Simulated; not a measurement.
# How many bands does the GW gap of KMgH3 (Pm-3m) need?, part 2 of 2

Aim: see how the G0W0 gap of KMgH3 (Pm-3m) on PBE moves with empty bands and screening cutoff, and what each rung costs.

G0W0 on PBE, plane waves, PAW. Known limits of the many-body steps: not at the basis limit; coarse k mesh.

So far. Step 4 (418 empty bands, screening to 200 eV): Against the run with 4×4×4 mesh, 194 empty bands, screening to 120 eV, the gap moves by +0.09 eV.

## (5) Changing the frequency model: 4×4×4 mesh, 418 empty bands, screening to 200 eV, plasmon pole

A plasmon pole stands in for the full frequency dependence of the screening; this run shows what that costs in accuracy.

input.yaml reads:

```yaml
crystal:
  lattice:
    - [4.025, 0.0, 0.0]
    - [0.0, 4.025, 0.0]
    - [0.0, 0.0, 4.025]
  atoms:
    - { symbol: K, position: [0.0, 0.0, 0.0] }
    - { symbol: Mg, position: [0.5, 0.5, 0.5] }
    - { symbol: H, position: [0.0, 0.5, 0.5] }
    - { symbol: H, position: [0.5, 0.0, 0.5] }
    - { symbol: H, position: [0.5, 0.5, 0.0] }
kpoints:
  mp_grid: { grid: [4, 4, 4] }
hamiltonian:
  xc: pbe
scf:
  occupations: { method: fixed }
gw:
  n_empty_bands: 418
  ecut_chi: 200.0
  qp_bands: [v2, c2]
  qp_kpoints: band_edges
  screening: { model: godby_needs }
```

Run with:

```sh
> dft run input.yaml --threads 3 --pin off --max-ram 64512MiB --backend cuda --events-out ev --progress --plain --runs-dir out --devices 1 --max-vram 24GiB  # rebuilt from the run's record
```

Numbers of over 12 decimals in the logs are rounded to 6 here.

The program printed:

```text
GPUs: using 1 of 1 available (devices: 1).
[...]
GPU FFT provider: cuFFT
GPU libraries: cuBLAS 13.8.2, cuFFT 12.4.0, cuSOLVER 12.3.4
Crystal: 5 atoms, lattice volume = 65.208 Å³
Basis set: ecut = 420 eV, 1309 PW (Γ)
Bands: 16, of which v1, the nominal top of the filled ones, is band 11 counted from 1 (10 counted from 0)
Symmetry: 48 space group operations
[...]
k-points: 10 of 64
[...]
1    13      8.6970    -4.7009    -3.9374    -9.4499  0.8215     9.5141     9.5086  root
[...]
9    10      0.9876   -14.8320     2.4429   -10.7100  0.7818    -0.7202    -0.6915  root
     9    11      0.9876   -14.8320     2.4429   -10.7100  0.7818    -0.7202    -0.6915  root
     9    12      5.4894    -5.6909    -3.4311    -9.7107  0.8244     6.0803     6.0782  root
     9    13      8.7928    -4.2929    -3.8642    -8.7331  0.8224     9.3716     9.3688  root
[key lines of the parts left out:]
SCF converged after 6 iterations
Free energy (F): -3510.503301 eV
Fermi energy:    3.038715 eV
```

Wall time 8.6 s (1 × NVIDIA H100 80GB HBM3 (shared by 3 runs) with 3 threads of AMD EPYC 7R13 (Zen 3), shared host); peak memory 1.7 GiB; 15 s of CPU time.

This step gave:

```yaml
bands_summed: 429
plasmon_pole_fit_frequency: 21.57 eV
rpa_eps_infinity_on_this_mesh_eigenvalues: 3.270, 3.270, 3.270
plane_waves_in_the_screening_matrix: 437
g0w0_gap_on_the_mesh: 4.586 eV
k_of_the_valence_top: 0, 0, -0.5
k_of_the_conduction_bottom: -0.5, -0.5, -0.5
starting_gap_on_the_mesh: 2.451 eV
least_direct_g0w0_gap_on_the_computed_points: 6.770 eV
```

Against the run with 4×4×4 mesh, 418 empty bands, screening to 200 eV, the gap moves by +0.005 eV.

## (6) Changing the files and raising the bands: 4×4×4 mesh, 620 empty bands, screening to 260 eV, hard PAW files

Other atomic data (hard PAW) test the pseudisation: the cutoff goes from 420 to 800 eV, with the same valence electrons. Bands and screening cutoff change too, so the step is no clean test of the files.

input.yaml, the sections that differ from step 5:

```yaml
hamiltonian:
  xc: pbe
  pseudopotentials: { kind: paw, source: dft }
gw:
  n_empty_bands: 620
  ecut_chi: 260.0
  qp_bands: [v2, c2]
  qp_kpoints: band_edges
  screening: { model: contour_deformation }
# crystal, kpoints, scf: as in step 5
```

The program printed:

```text
GPUs: using 1 of 1 available (devices: 1).
[...]
GPU FFT provider: cuFFT
GPU libraries: cuBLAS 13.8.2, cuFFT 12.4.0, cuSOLVER 12.3.4
Crystal: 5 atoms, lattice volume = 65.208 Å³
Basis set: ecut = 800 eV, 3407 PW (Γ)
Bands: 16, of which v1, the nominal top of the filled ones, is band 11 counted from 1 (10 counted from 0)
Symmetry: 48 space group operations
[...]
k-points: 10 of 64
[...]
1    13      8.6701    -4.7226    -4.0040    -9.4831  0.8039     9.4348     9.4266  root
[...]
9    10      0.9637   -14.8338     2.5303   -10.7148  0.7492    -0.6803    -0.6250  root
     9    11      0.9637   -14.8338     2.5303   -10.7148  0.7492    -0.6803    -0.6250  root
     9    12      5.4598    -5.6800    -3.4174    -9.7021  0.8142     6.0681     6.0645  root
     9    13      8.7684    -4.2836    -3.9279    -8.7251  0.8065     9.2858     9.2820  root
[key lines of the parts left out:]
SCF converged after 7 iterations
Free energy (F): -3510.331511 eV
Fermi energy:    3.014937 eV
```

It took 13 s on 1 × NVIDIA H100 80GB HBM3 (shared by 3 runs) with 3 threads; peak memory 2 GiB; 23 s of CPU time.

This step gave:

| Property | Result |
| --- | --- |
| bands summed | 631 |
| RPA ε∞ on this mesh (eigenvalues) | 3.273, 3.273, 3.273 |
| plane waves in the screening matrix | 619 |
| G0W0 gap on the mesh | 4.603 eV |
| k of the valence top | 0, 0, -0.5 |
| k of the conduction bottom | -0.5, -0.5, -0.5 |
| starting gap on the mesh | 2.445 eV |
| least direct G0W0 gap on the computed points | 6.690 eV |

Against the run with 4×4×4 mesh, 418 empty bands, screening to 200 eV, the gap moves by +0.02 eV.

## (7) Side by side

Times are wall times on 1 × NVIDIA H100 80GB HBM3 (shared by 3 runs) with 3 threads of AMD EPYC 7R13 (Zen 3), shared host, good to a factor of about two.

| mesh | files | frequency | bands summed | cutoff (eV) | start (eV) | G0W0 (eV) | time | host memory (GiB) |
| --- | --- | --- | --- | --- | --- | --- | --- | --- |
| 4×4×4 | default PAW | contour deformation | 79 | 60 | 2.451 | 4.334 | 3.2 s | 1.0 |
| 4×4×4 | default PAW | contour deformation | 205 | 120 | 2.451 | 4.489 | 5.2 s | 1.1 |
| 4×4×4 | default PAW | contour deformation | 429 | 200 | 2.451 | 4.582 | 7.5 s | 1.4 |
| 4×4×4 | default PAW | plasmon pole | 429 | 200 | 2.451 | 4.586 | 8.6 s | 1.7 |
| 4×4×4 | hard PAW | contour deformation | 631 | 260 | 2.445 | 4.603 | 13 s | 2.0 |

The parts of the quasiparticle energy at the two band edges (eV; QP = start + Σx + Σc − Vxc):

| run | edge | start | Σx | Σc | Vxc | Z | QP |
| --- | --- | --- | --- | --- | --- | --- | --- |
| 79 bands | valence top | 3.04 | -14.69 | 2.27 | -11.32 | 0.78 | 1.94 |
| 79 bands | conduction bottom | 5.49 | -5.69 | -3.23 | -9.71 | 0.81 | 6.27 |
| 205 bands | valence top | 3.04 | -14.69 | 1.97 | -11.32 | 0.77 | 1.64 |
| 205 bands | conduction bottom | 5.49 | -5.69 | -3.38 | -9.71 | 0.81 | 6.13 |
| 429 bands | valence top | 3.04 | -14.69 | 1.85 | -11.32 | 0.77 | 1.52 |
| 429 bands | conduction bottom | 5.49 | -5.69 | -3.41 | -9.71 | 0.81 | 6.10 |

## (8) Summary of results

```json
{"79 bands, 60 eV": "4.334 eV", "205 bands, 120 eV": "4.489 eV", "429 bands, 200 eV": "4.582 eV", "estimated limit in bands and cutoff": "4.67 eV", "mesh and start": "4×4×4, PBE"}
```

In words: A line in one over the bands through the two highest rungs gives 4.67 eV, +0.08 eV from the top rung; the pair below gives 4.59 eV, so the estimate is still climbing. The rungs stand 0.33 eV (79 bands), 0.18 eV (205 bands) and 0.08 eV (429 bands) from it. From 79 to 429 bands the gap moves by +0.25 eV while the time grows 2.3-fold. Σc changes by −0.42 eV at the valence top and −0.17 eV at the conduction bottom, so the valence edge carries most of the change. The plasmon-pole model gives +0.005 eV against contour deformation, 0 % of the correction (the least direct gap moves by +0.09 eV), and saved no time in this program. With hard PAW files and 631 bands the gap is 4.60 eV; the line for the default PAW files gives 4.61 eV at that count, a difference of −0.01 eV that holds the line's own error too. The cheapest rung within 0.1 eV of this estimate is that with 429 bands (7.5 s). The 4×4×4 mesh is coarse for this cell (its supercell is 16 Å along the shortest edge). The RPA ε∞ on it, from the PBE start, is 3.27; such meshes misread the long-range screening, most where the gap is narrow. This is the ideal cubic cell; many perovskites, halides above all, are cubic only on average, and local tilts or off-centring can widen the gap.

[Paths, hosts, dates, memory and timing lines, banners, echoed tables and standing remarks are left out of the program output.]

[Logs are printed without paths, hosts, clocks, repeated set-up lines and the standing remarks that a program may print on its own settings, such as how far it seeks lower states.]

[Runs of the session that timed out or met a known fault of the program may be left out.]

[Cells called generated may have been cut or substituted from an entry of the Crystallography Open Database or the Materials Project.]

[Hosts, paths, dates, database ids (printed as entryN), source tags and the programs' standing remarks are cut or masked in the printed files.]
